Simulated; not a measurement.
# Monolayer MgAl2S4: surface electronic structure, part 3 of 3

Wanted: the bands by layer, the work function or ionisation potential, and valence spectra of monolayer MgAl2S4.

DFT, PBEsol, plane-wave PAW, default files, scalar-relativistic.

So far, gap on the k-mesh (eV): step 2 (relaxation) 1.97.

## 3. Layer-resolved bands, DOS and potential (continued)

Shapes are the site's partial DOS without matrix elements, which overweights lines from ligand s bands. Table of intensity by emission energy less the core level's binding energy, zero at the valence-band maximum; read off at these points; 7 of 11 lines; values in % of the unpolarised maximum:

| emission energy less the core level's binding energy (eV) | S K-beta | S K-beta, E along x | S K-beta, E along y | S K-beta, E along z | S L2,3 | Al K-beta | Al K-beta, E along x |
| --- | --- | --- | --- | --- | --- | --- | --- |
| -15.0 | 0.521 | 0.473 | 0.473 | 0.618 | 5.37 | 6.36 | 6.93 |
| -14.0 | 0.925 | 0.746 | 0.746 | 1.28 | 35.7 | 27.2 | 32.1 |
| -13.0 | 1.23 | 1.03 | 1.03 | 1.62 | 87.9 | 58.8 | 68.9 |
| -12.0 | 1.34 | 1.29 | 1.29 | 1.45 | 90.4 | 44.8 | 20.1 |
| -11.0 | 1.32 | 1.30 | 1.30 | 1.36 | 41.2 | 20.5 | 5.54 |
| -10.0 | 1.49 | 1.51 | 1.51 | 1.46 | 4.88 | 5.33 | 2.93 |
| -9.0 | 2.22 | 2.29 | 2.29 | 2.07 | 1.96 | 3.31 | 2.52 |
| -8.0 | 4.19 | 4.52 | 4.52 | 3.54 | 1.18 | 3.83 | 3.44 |
| -7.0 | 14.5 | 17.1 | 17.1 | 9.48 | 1.65 | 12.2 | 11.7 |
| -6.0 | 33.0 | 35.1 | 35.1 | 28.9 | 5.77 | 26.5 | 25.0 |
| -5.0 | 41.2 | 38.8 | 38.8 | 46.0 | 5.28 | 43.8 | 48.0 |
| -4.0 | 83.5 | 78.2 | 78.2 | 94.1 | 7.04 | 95.4 | 95.7 |
| -3.4 | 93.7 | 87.7 | 87.7 | 106 | 7.56 | 93.5 | 105 |
| -3.0 | 93.8 | 85.2 | 85.2 | 111 | 5.85 | 72.6 | 85.8 |
| -2.2 | 99.9 | 85.3 | 85.3 | 129 | 3.60 | 34.9 | 34.8 |
| -2.1 | 99.8 | 85.6 | 85.6 | 128 | 3.52 | 31.8 | 30.5 |
| -2.0 | 99.1 | 85.8 | 85.8 | 126 | 3.42 | 29.0 | 26.8 |
| -1.0 | 69.6 | 83.0 | 83.0 | 42.6 | 1.18 | 12.4 | 13.7 |
| 0.0 | 29.3 | 39.0 | 39.0 | 9.78 | 0.308 | 5.57 | 7.02 |
| 1.0 | 6.64 | 7.89 | 7.89 | 4.14 | 0.143 | 1.71 | 1.89 |

Sums over each group's atoms; left-over states aren't shared out by site. Site centres, by row:

| group | element | shell | occupied states | centre of occupied part (eV) | centre up to the window's top (eV) |
| --- | --- | --- | --- | --- | --- |
| layer 1 | S | 3s | 1.61 | -12.29 | -10.56 |
| layer 1 | S | 3p | 4.687 | -3.725 | -2.972 |
| layer 2 | Al | 3s | 0.7915 | -7.932 | -2.168 |
| layer 2 | Al | 3p | 1.605 | -7.022 | -2.615 |
| layer 3 | S | 3s | 1.709 | -11.09 | -10.37 |
| layer 3 | S | 3p | 5.136 | -2.361 | -2.108 |
| middle | Mg | 3s | 0.5424 | -6.927 | -4.848 |
| other layers | S | 3s | 3.318 | -11.67 | -10.47 |
| other layers | S | 3p | 9.824 | -3.012 | -2.534 |
| other layers | Al | 3s | 0.7915 | -7.932 | -2.168 |
| other layers | Al | 3p | 1.605 | -7.022 | -2.615 |

Window up to 4.6 eV. Shell moments, by row:

| element | shell | occupied states an atom | centre of occupied part (eV) | rms width of occupied part (eV) | centre up to the window's top (eV) | rms width up to the window's top (eV) |
| --- | --- | --- | --- | --- | --- | --- |
| S | 3s | 1.659 | -11.67 | 2.576 | -10.47 | 4.773 |
| S | 3p | 4.912 | -3.012 | 1.743 | -2.534 | 2.413 |
| Al | 3s | 0.7915 | -7.932 | 3.619 | -2.168 | 6.379 |
| Al | 3p | 1.605 | -7.022 | 4.374 | -2.615 | 6.128 |
| Mg | 3s | 0.5424 | -6.927 | 4.183 | -4.848 | 5.568 |
| Mg | 3p* | 0.3675 | -3.098 | 2.202 | 2.287 | 2.865 |

Shapes are the site's partial DOS without matrix elements, which overweights lines from ligand s bands. Emission peaks, by row:

| line | energy (eV) | height (%) |
| --- | --- | --- |
| S K-beta | -2.161 | 100 |
| S K-beta, E along x | -6.111 | 35.34 |
| S K-beta, E along x | -3.411 | 87.79 |
| S K-beta, E along x | -1.511 | 86.65 |
| S K-beta, E along y | -6.111 | 35.34 |
| S K-beta, E along y | -3.411 | 87.79 |
| S K-beta, E along y | -1.511 | 86.65 |
| S K-beta, E along z | -2.211 | 129.2 |
| S L2,3 | -12.96 | 88.21 |
| S L2,3 | -11.71 | 100 |
| S L2,3 | -5.811 | 5.993 |
| S L2,3 | -3.611 | 7.839 |
| Al K-beta | -13.01 | 58.94 |
| Al K-beta | -3.711 | 100 |
| Al K-beta, E along x | -13.11 | 69.96 |
| Al K-beta, E along x | -3.561 | 106.5 |
| Al K-beta, E along y | -13.11 | 69.96 |
| Al K-beta, E along y | -3.561 | 106.5 |
| Al K-beta, E along z | -11.76 | 100.8 |
| Al K-beta, E along z | -6.061 | 29.51 |
| Al K-beta, E along z | -3.961 | 95.37 |
| Al L2,3 | -13.56 | 37.22 |
| Al L2,3 | -11.66 | 20.13 |
| Al L2,3 | -6.161 | 100 |
| Mg L2,3 | -12.26 | 71.3 |
| Mg L2,3 | -5.711 | 29.66 |
| Mg L2,3 | -4.111 | 100 |
| Mg L2,3 | -2.161 | 31.31 |

The spectra weight each projected shell by its atomic cross section (Dirac–Hartree–Slater) and angular factor, for unpolarised light with the analyser at 60° from the beam. Broadening, on top of any smearing of the DOS itself: a Gaussian of 0.2 eV and a Lorentzian of 0.05 eV plus 0.03 times the binding energy (full widths), Fermi edge at 77 K. Each atom is damped by exp[−depth/(λ cos θ)], θ = 75° from the normal, λ from the universal curve. Curves are cut 10 eV under the photon energy, above any shell that the free atom's threshold puts out of reach, or at the lower edge of the window: 15.9 eV at 150 eV, 15.9 eV at 1486.7 eV, 15.9 eV at 2150 eV and 15.9 eV at 5950 eV. A star in tables and legends marks shells that hold the states left over by the projection (1.1 % of the filled ones), a stand-in for orbitals that the files don't project on. Dipole terms alone, which is rough above 3 keV; no background, satellites or final-state effects.

Share of each shell in the spectrum's area (%), by photon energy:

| shell | 150 eV | 1486.7 eV | 2150 eV | 5950 eV |
| --- | --- | --- | --- | --- |
| S 3s | 23.4 | 54.1 | 61.3 | 77.6 |
| S 3p | 71.3 | 39.5 | 32.1 | 15.7 |
| Al 3s | 2.3 | 4.7 | 5.0 | 5.5 |
| Al 3p | 3.0 | 1.0 | 0.8 | 0.3 |

Regions along c: top from 14.5 to 20.5 Å, middle from 11.0 to 13.0 Å.

States with weight above 0.08 nearest the zero at K of the zone, within the window kept, -6.7 to 4.9 eV (levels that the program groups as degenerate share a row):

| E (eV) | weight, total | weight, top | weight, middle |
| --- | --- | --- | --- |
| -5.14 | 2.00 | 0.96 | 0.01 |
| -3.85 | 1.00 | 0.11 | 0.29 |
| -3.63 | 2.00 | 0.23 | 0.77 |
| -3.19 | 1.00 | 0.32 | 0.06 |
| -2.39 | 1.00 | 0.40 | 0.11 |
| -2.00 | 2.00 | 0.19 | 0.47 |
| -1.68 | 1.00 | 0.20 | 0.15 |
| 3.40 | 2.00 | 0.75 | 0.26 |
| 4.59 | 2.00 | 0.78 | 0.17 |
| 4.69 | 1.00 | 0.21 | 0.30 |

States with weight above 0.08 nearest the zero at Γ of the zone, within the window kept, -6.7 to 4.9 eV (levels that the program groups as degenerate share a row):

| E (eV) | weight, total | weight, top | weight, middle |
| --- | --- | --- | --- |
| -4.65 | 1.00 | 0.38 | 0.13 |
| -2.98 | 1.00 | 0.36 | 0.12 |
| -2.32 | 2.00 | 0.99 | 0.00 |
| -2.32 | 2.00 | 0.99 | 0.00 |
| -1.71 | 1.00 | 0.25 | 0.24 |
| -0.45 | 2.00 | 0.05 | 0.57 |
| 0.00 | 2.00 | 0.06 | 0.46 |
| 2.28 | 1.00 | 0.46 | 0.03 |
| 2.52 | 1.00 | 0.46 | 0.04 |
| 4.40 | 1.00 | 0.33 | 0.09 |

States with weight above 0.08 nearest the zero at M of the zone, within the window kept, -6.7 to 4.9 eV (levels that the program groups as degenerate share a row):

| E (eV) | weight, total | weight, top | weight, middle |
| --- | --- | --- | --- |
| -3.33 | 1.00 | 0.49 | 0.00 |
| -3.33 | 1.00 | 0.49 | 0.00 |
| -2.92 | 1.00 | 0.23 | 0.20 |
| -2.29 | 1.00 | 0.29 | 0.12 |
| -1.86 | 1.00 | 0.26 | 0.20 |
| -1.38 | 1.00 | 0.03 | 0.33 |
| -0.55 | 1.00 | 0.04 | 0.20 |
| 1.97 | 1.00 | 0.43 | 0.06 |
| 2.09 | 1.00 | 0.47 | 0.02 |
| 3.14 | 1.00 | 0.38 | 0.12 |

The largest force component on a free atom is 0.069 eV/Å. The relaxation held a dispersion term that this run leaves out, so the two needn't agree; the term doesn't enter the levels.

## 4. Density and potential on the grid

The density, the localisation function and the potential are written on the grid, to look at the bonding.

input.yaml

```yaml
crystal:
  lattice:
    - [3.6420790153, 0.0, 0.0]
    - [-1.8210395076, 3.1541329498, 0.0]
    - [0.0, 0.0, 24.0383722454]
  atoms:
    - { symbol: S, position: [0.6666666667, 0.3333333333, 0.6871637235] }
    - { symbol: Al, position: [0.3333333333, 0.6666666667, 0.6462194163] }
    - { symbol: S, position: [0.3333333333, 0.6666666667, 0.5566602146] }
    - { symbol: Mg, position: [0.6666666667, 0.3333333333, 0.5] }
    - { symbol: S, position: [0.0, 0.0, 0.4433397854] }
    - { symbol: Al, position: [0.0, 0.0, 0.3537805837] }
    - { symbol: S, position: [0.6666666667, 0.3333333333, 0.3128362765] }
kpoints:
  mp_grid: { grid: [12, 12, 1] }
scf:
  occupations: { method: fermi_dirac, width: 0.02 }
  n_extra_bands: 8
hamiltonian:
  xc: pbesol
  pseudopotentials: { kind: paw }
output:
  forces: true
  write_density: true
  write_potential: true
  elf: true
  volumetric_format: npy
```

The run is started by

```bash
> dft run input.yaml --threads 2 --pin off --max-ram 4096MiB --backend cpu --events-out ev --progress --plain --runs-dir out
```

Numbers of over 12 decimals in the logs are rounded to 6 here.

The program printed:

```text
[...]
Crystal: 7 atoms, lattice volume = 276.143 Å³
Basis set: ecut = 420 eV, 5313 PW (Γ), exchange–correlation on 50×50×324 points (8 copies of the dense FFT grid, shifted against one another)
Bands: 28, of which v1, the nominal top of the filled ones, is band 20 counted from 1 (19 counted from 0)
Symmetry: 12 space group operations
[...]
k-points: 19 of 144
[...]
SCF iter   1: F=—  HF=-6508.907551 eV  |F-HF|=—  |Δ(HF+E_count)|=         —  Δρ=2.83e-3  dr2=3.56e-2  ethr=1.77e-3  ⟨swp⟩=10.8  Hψ=3496  notcnv=0  defer=5
[...]
SCF iter   8: F=-6508.898364 eV  HF=-6508.898364 eV  |F-HF|=1.02e-8  |Δ(HF+E_count)|=   6.52e-7  Δρ=1.80e-6  dr2=7.67e-9  ethr=2.50e-10  ⟨swp⟩=18.7  Hψ=4698  notcnv=0
SCF 1 converged in 8 iterations: F = -6508.898364 eV  dr2 = 7.67e-9
[...]
SCF converged after 8 iterations
Free energy (F): -6508.898364 eV
[...]
Internal energy: -6508.898364 eV  (E = F + TS)
E sigma→0 (E₀):  -6508.898364 eV
Fermi energy:    1.082058 eV
[...]
--- Forces (eV/Å), atoms counted from 1 ---
  atom   1  S     -0.00000000     0.00000000     0.06936401
  atom   2  Al     0.00000000    -0.00000000     0.05550297
  atom   3  S     -0.00000000    -0.00000000     0.02780008
  atom   4  Mg    -0.00000000     0.00000000     0.00000000
  atom   5  S      0.00000000     0.00000000    -0.02780008
  atom   6  Al    -0.00000000     0.00000000    -0.05550297
  atom   7  S      0.00000000    -0.00000000    -0.06936401
  max |Σ_I F_I| component: 2.31e-17 eV/Å
--- Band table (eV; the first three rows and the last of 19) ---
  k-point 0: bands = [... 16 lower, -0.3559, -0.3559, 0.0932, 0.0932, 2.3710, 2.6138, 4.4937, 4.7974, ... 4 higher]
  k-point 1: bands = [... 16 lower, -0.6726, -0.4391, -0.1874, 0.0661, 2.7538, 2.9789, 4.5888, 4.6177, ... 4 higher]
  k-point 2: bands = [... 16 lower, -1.3395, -0.7884, -0.6414, -0.0248, 3.2330, 3.3965, 4.3383, 4.5835, ... 4 higher]
  k-point 18: bands = [... 16 lower, -2.2928, -1.9069, -1.9069, -1.5865, 3.4906, 3.4906, 4.6838, 4.6838, ... 4 higher]
```

Elapsed: 4.8 s, on 2 threads of Arm Neoverse V2, shared host; peak memory 0.53 GiB; 9.4 s of CPU time.

Valence density in the ca plane at fractional y = 0.333, with atoms of S and Mg within 0.2 Å of it. It is the smooth field of the valence electrons, not physical close to the nuclei.

Ten steps, logarithmic in the rise over the least value, from '0' (0 e/Å³) to '9' (21 e/Å³), each cell a mean:
```
00000000012232210001111111111100012232110000
00000000023333210000001453100000012333310000
00000000123323310000003897200000013323321000
00000000123323310000003897200000013323321000
00000000023333210000001564100000012333310000
00000000012232210000111111111000012232210000
00000000001111110011111101111110011111100000
00000000000011100111221101122111001110000000
00000000000011100111221101122111001110000000
00000000000111110011111101111110011111000000
```
Columns run along c (16.0 Å, from fractional 0.14 to 0.80 of the cell), rows up along a (3.6 Å). Atoms in or near the plane, at fractional coordinates: S at (0.69, 0.67), Mg at (0.50, 0.67), S at (0.31, 0.67).

Electrostatic potential energy in the ca plane at fractional y = 0.333, with atoms of S and Mg within 0.2 Å of it. With pseudopotentials it is smooth inside the atoms' cores, unlike the true potential.

Ten even steps from '0' (-39 eV) to '9' (5 eV), each cell a mean:
```
99999999998767889999998777899999988767899999
99999999985113799999987313789999997311589999
99999999972010689999984000589999985010289999
99999999972110589999984000589999985010279999
99999999984103799999986213789999987201589999
99999999998657889999998767899999988756899999
99999999999888888999999888999999888888999999
99999999999988778999889999988999877889999999
99999999999988778999889999988999877889999999
99999999999988888999999989999999888889999999
```
Columns run along c (16.0 Å, from fractional 0.14 to 0.80 of the cell; values clipped at the 3rd and 97th percentile), rows up along a (3.6 Å). Atoms in or near the plane, at fractional coordinates: S at (0.69, 0.67), Mg at (0.50, 0.67), S at (0.31, 0.67).

ELF in the ca plane at fractional y = 0.333, with atoms of S and Mg within 0.2 Å of it. It is the smooth field of the valence electrons, not physical close to the nuclei.

Ten even steps from '0' (0.00) to '9' (0.93), each cell a mean:
```
00000014678899851124663000365421258988876310
00000136899878862001220232022100268878998631
00000257999416862000001434100000268514999742
00000257999316862000001434100000268514999742
00000146899768862001210232022100268867998631
00000024688889851124552001355421258988886410
00000001245677632356786213687642246776542100
00000000001233322467887313788764223332100000
00000000001123222467887314788764223321100000
00000000234667632357886313788653236765431000
```
Columns run along c (16.0 Å, from fractional 0.14 to 0.80 of the cell), rows up along a (3.6 Å). Atoms in or near the plane, at fractional coordinates: S at (0.69, 0.67), Mg at (0.50, 0.67), S at (0.31, 0.67).

## 5. Maps in the surface zone

Analysers record intensity over the zone at fixed energy, so the same weights are taken on a square grid of wave vectors.

input.yaml, the sections that differ from step 4:

```yaml
output:
  forces: true
  write_potential: true
  volumetric_format: []
  eigenstates:
    kpoints:
      - [0.2980379, -0.2569359, 0.0]
      - [0.3857832, -0.3008086, 0.0]
      - [0.4735285, -0.3446812, 0.0]
      - [-0.4387263, -0.3885538, 0.0]
      - [-0.350981, -0.4324265, 0.0]
      - [-0.2632358, -0.4762991, 0.0]
      # [... 74 more points ...]
      - [-0.0877453, 0.0438726, 0.0]
      - [0.0, 0.0, 0.0]
    e_range: [-3.0, 1.5]
    unfold:
      supercell_matrix: [[1, 0, 0], [0, 1, 0], [0, 0, 1]]
      layers:
        axis: 3
        edges: [0.145601, 0.3974, 0.4573, 0.5427, 0.6026, 0.854399]
# crystal, kpoints, scf, hamiltonian: as in step 4
```

The program printed:

```text
[...]
Crystal: 7 atoms, lattice volume = 276.143 Å³
Basis set: ecut = 420 eV, 5313 PW (Γ), exchange–correlation on 50×50×324 points (8 copies of the dense FFT grid, shifted against one another)
Bands: 28, of which v1, the nominal top of the filled ones, is band 20 counted from 1 (19 counted from 0)
Symmetry: 12 space group operations
[...]
k-points: 19 of 144
[...]
SCF iter   1: F=—  HF=-6508.907551 eV  |F-HF|=—  |Δ(HF+E_count)|=         —  Δρ=2.83e-3  dr2=3.56e-2  ethr=1.77e-3  ⟨swp⟩=10.8  Hψ=3496  notcnv=0  defer=5
[...]
SCF iter   8: F=-6508.898364 eV  HF=-6508.898364 eV  |F-HF|=1.02e-8  |Δ(HF+E_count)|=   6.52e-7  Δρ=1.80e-6  dr2=7.67e-9  ethr=2.50e-10  ⟨swp⟩=18.7  Hψ=4698  notcnv=0
SCF 1 converged in 8 iterations: F = -6508.898364 eV  dr2 = 7.67e-9
[...]
SCF converged after 8 iterations
Free energy (F): -6508.898364 eV
[...]
Internal energy: -6508.898364 eV  (E = F + TS)
E sigma→0 (E₀):  -6508.898364 eV
Fermi energy:    1.082058 eV
[...]
--- Forces (eV/Å), atoms counted from 1 ---
  atom   1  S     -0.00000000     0.00000000     0.06936401
  atom   2  Al     0.00000000    -0.00000000     0.05550297
  atom   3  S     -0.00000000    -0.00000000     0.02780008
  atom   4  Mg    -0.00000000     0.00000000     0.00000000
  atom   5  S      0.00000000     0.00000000    -0.02780008
  atom   6  Al    -0.00000000     0.00000000    -0.05550297
  atom   7  S      0.00000000    -0.00000000    -0.06936401
  max |Σ_I F_I| component: 2.31e-17 eV/Å
--- Band table (eV; the first three rows and the last of 19) ---
  k-point 0: bands = [... 16 lower, -0.3559, -0.3559, 0.0932, 0.0932, 2.3710, 2.6138, 4.4937, 4.7974, ... 4 higher]
  k-point 1: bands = [... 16 lower, -0.6726, -0.4391, -0.1874, 0.0661, 2.7538, 2.9789, 4.5888, 4.6177, ... 4 higher]
  k-point 2: bands = [... 16 lower, -1.3395, -0.7884, -0.6414, -0.0248, 3.2330, 3.3965, 4.3383, 4.5835, ... 4 higher]
  k-point 18: bands = [... 16 lower, -2.2928, -1.9069, -1.9069, -1.5865, 3.4906, 3.4906, 4.6838, 4.6838, ... 4 higher]
```

Elapsed: 17 s, on 2 threads; peak memory 0.62 GiB.

A(k, E = -0.30 eV), top over kx and ky. Zero: valence-band maximum; centre [0, 0, 0]; axes [1, 0, 0], [0, 1, 0].

Values in eV⁻¹, 12 rows by 16 columns, each cell a mean:
```
0.075 0.015 0.008 0.005 0.005 0.005 0.009 0.023 0.023 0.009 0.005 0.005 0.005 0.008 0.015 0.075
0.034 0.010 0.006 0.005 0.004 0.004 0.008 0.020 0.020 0.008 0.004 0.004 0.005 0.006 0.010 0.034
0.081 0.021 0.011 0.006 0.005 0.006 0.010 0.030 0.030 0.010 0.006 0.005 0.006 0.011 0.021 0.081
0.028 0.026 0.023 0.020 0.016 0.014 0.030 0.065 0.065 0.030 0.014 0.016 0.020 0.023 0.026 0.028
0.006 0.008 0.014 0.027 0.059 0.092 0.087 0.069 0.069 0.087 0.092 0.059 0.027 0.014 0.008 0.006
0.005 0.004 0.006 0.010 0.042 0.082 0.071 0.101 0.101 0.071 0.082 0.042 0.010 0.006 0.004 0.005
0.005 0.004 0.006 0.010 0.042 0.082 0.071 0.101 0.101 0.071 0.082 0.042 0.010 0.006 0.004 0.005
0.006 0.008 0.014 0.027 0.059 0.092 0.087 0.069 0.069 0.087 0.092 0.059 0.027 0.014 0.008 0.006
0.028 0.026 0.023 0.020 0.016 0.014 0.030 0.065 0.065 0.030 0.014 0.016 0.020 0.023 0.026 0.028
0.081 0.021 0.011 0.006 0.005 0.006 0.010 0.030 0.030 0.010 0.006 0.005 0.006 0.011 0.021 0.081
0.034 0.010 0.006 0.005 0.004 0.004 0.008 0.020 0.020 0.008 0.004 0.004 0.005 0.006 0.010 0.034
0.075 0.015 0.008 0.005 0.005 0.005 0.009 0.023 0.023 0.009 0.005 0.005 0.005 0.008 0.015 0.075
```
Columns: kx (Å⁻¹) from -1.21 to 1.21; rows upwards: ky (Å⁻¹) from -1.21 to 1.21.

A(k, E = -0.80 eV), top over kx and ky. Zero: valence-band maximum; centre [0, 0, 0]; axes [1, 0, 0], [0, 1, 0].

Values in eV⁻¹, 12 rows by 16 columns, each cell a mean:
```
0.047 0.081 0.069 0.017 0.013 0.018 0.051 0.058 0.058 0.051 0.018 0.013 0.017 0.069 0.081 0.047
0.075 0.165 0.024 0.012 0.011 0.014 0.061 0.078 0.078 0.061 0.014 0.011 0.012 0.024 0.165 0.075
0.034 0.057 0.101 0.037 0.027 0.033 0.056 0.046 0.046 0.056 0.033 0.027 0.037 0.101 0.057 0.034
0.090 0.046 0.042 0.073 0.061 0.069 0.090 0.053 0.053 0.090 0.069 0.061 0.073 0.042 0.046 0.090
0.054 0.045 0.090 0.041 0.030 0.068 0.102 0.115 0.115 0.102 0.068 0.030 0.041 0.090 0.045 0.054
0.011 0.012 0.029 0.080 0.082 0.109 0.107 0.069 0.069 0.107 0.109 0.082 0.080 0.029 0.012 0.011
0.011 0.012 0.029 0.080 0.082 0.109 0.107 0.069 0.069 0.107 0.109 0.082 0.080 0.029 0.012 0.011
0.054 0.045 0.090 0.041 0.030 0.068 0.102 0.115 0.115 0.102 0.068 0.030 0.041 0.090 0.045 0.054
0.090 0.046 0.042 0.073 0.061 0.069 0.090 0.053 0.053 0.090 0.069 0.061 0.073 0.042 0.046 0.090
0.034 0.057 0.101 0.037 0.027 0.033 0.056 0.046 0.046 0.056 0.033 0.027 0.037 0.101 0.057 0.034
0.075 0.165 0.024 0.012 0.011 0.014 0.061 0.078 0.078 0.061 0.014 0.011 0.012 0.024 0.165 0.075
0.047 0.081 0.069 0.017 0.013 0.018 0.051 0.058 0.058 0.051 0.018 0.013 0.017 0.069 0.081 0.047
```
Columns: kx (Å⁻¹) from -1.21 to 1.21; rows upwards: ky (Å⁻¹) from -1.21 to 1.21.

Levels are drawn here with a half width of 0.1 eV, so heights of A(k,E) don't compare between steps with other widths.

In the map at -0.30 eV the intensity peaks 0.48 Å⁻¹ from the map's centre (the map runs past the first zone), and 24 % of the points pass 30 % of that peak; the grid step of 0.15 Å⁻¹ is coarse against sharp contours.

## 6. Results

```json
{
 "ionisation potential": "5.30 eV",
 "electron affinity (Kohn–Sham)": "3.33 eV"
}
```

What this shows: The valence top of monolayer MgAl2S4 lies 5.30 eV below the vacuum and the lowest empty level 3.33 eV. The gap on the path is indirect, from Γ to M. At 1486.7 eV the valence spectrum has its highest listed peaks within 13 eV at 2.3 eV (S 3p), 3.5 eV (S 3p), 3.9 eV (S 3p), 11.6 eV (S 3s) and 13.0 eV (S 3s). The shell named is the one with most of the intensity, cross sections included, not always the one with most states there. In the main run, from 1486.7 eV towards hard X-rays the S 3s share grows by 23 points, as its cross section falls more slowly with photon energy than those of the shells it gains on. The structure comes from a computed Materials Project entry, not from a measurement. The affinity uses the Kohn–Sham gap, which is too small, so the true affinity is lower and the true ionisation potential usually higher.

[Logs are printed without paths, hosts, clocks, repeated set-up lines and the standing remarks that a program may print on its own settings, such as how far it seeks lower states.]

[Hosts, paths, dates, database ids (printed as entryN), source tags and the programs' standing remarks are cut or masked in the printed files.]

[Maps of the electrostatic potential energy from the program leave out the sawtooth potential of an applied field or a dipole correction, so their vacuum need not be flat; work functions include it.]
